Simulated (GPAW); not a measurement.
Planning a run of GPAW 26.7.0 on NaF (Villiaumite). The input:

```python
import json
import numpy as np
from gpaw.mpi import world
from gpaw.response.g0w0 import G0W0

gw = G0W0('full.gpw',
    filename='gw',
    kpts=[0],
    bands=(5, 9),
    ecut=175,
    nbands=129,
    integrate_gamma='WS',
    frequencies={'type': 'nonlinear', 'domega0': 0.1, 'omega2': 15.0},
    eta=0.1,
    nblocksmax=True)
gw.calculate()
res = {mode: {k: v for k, v in r.items() if k != 'sigma_eskwn'}
       for mode, r in gw.all_results.items()}

if world.rank == 0:
    with open('result.json', 'w') as f:
        json.dump(res, f, default=lambda x: x.tolist())
```

The database entry behind the starting cell differs from later determinations by our own check (0.1 to 0.3 % short, probably kX units), so it need not match the best structure at ambient conditions.

```sh
mpirun -n 4 gpaw python run.py
```

The stored states that it reads are on a 6×6×6 mesh. It takes space group Fm-3m (No. 225, cubic). Conventional cell: a = 4.620 Å, b = 4.620 Å, c = 4.620 Å, α = 90.00°, β = 90.00°, γ = 90.00°. Nearest to Na lie 6 F at 2.31 Å. Nearest to F lie 6 Na at 2.31 Å. Farther neighbours and most contacts between anions are not listed.

Q: How long will it take on 4 MPI ranks of Arm Neoverse V1, shared host, and how much memory?

It took 1.7 min; on shared hardware allow 52 s to 3.5 min. Peak host memory was 1.3 GiB.

The screening grows as filled bands × empty bands × pairs of k points, times the square of the screening basis for the matrix.

[Paths, hosts, dates, memory and timing lines, banners, echoed tables and standing remarks are left out of the program output.]

[Logs are printed without paths, hosts, clocks, repeated set-up lines and the standing remarks that a program may print on its own settings, such as how far it seeks lower states.]

[Runs of the session that timed out or met a known fault of the program may be left out.]

[Hosts, paths, dates, database ids (printed as entryN), source tags and the programs' standing remarks are cut or masked in the printed files.]
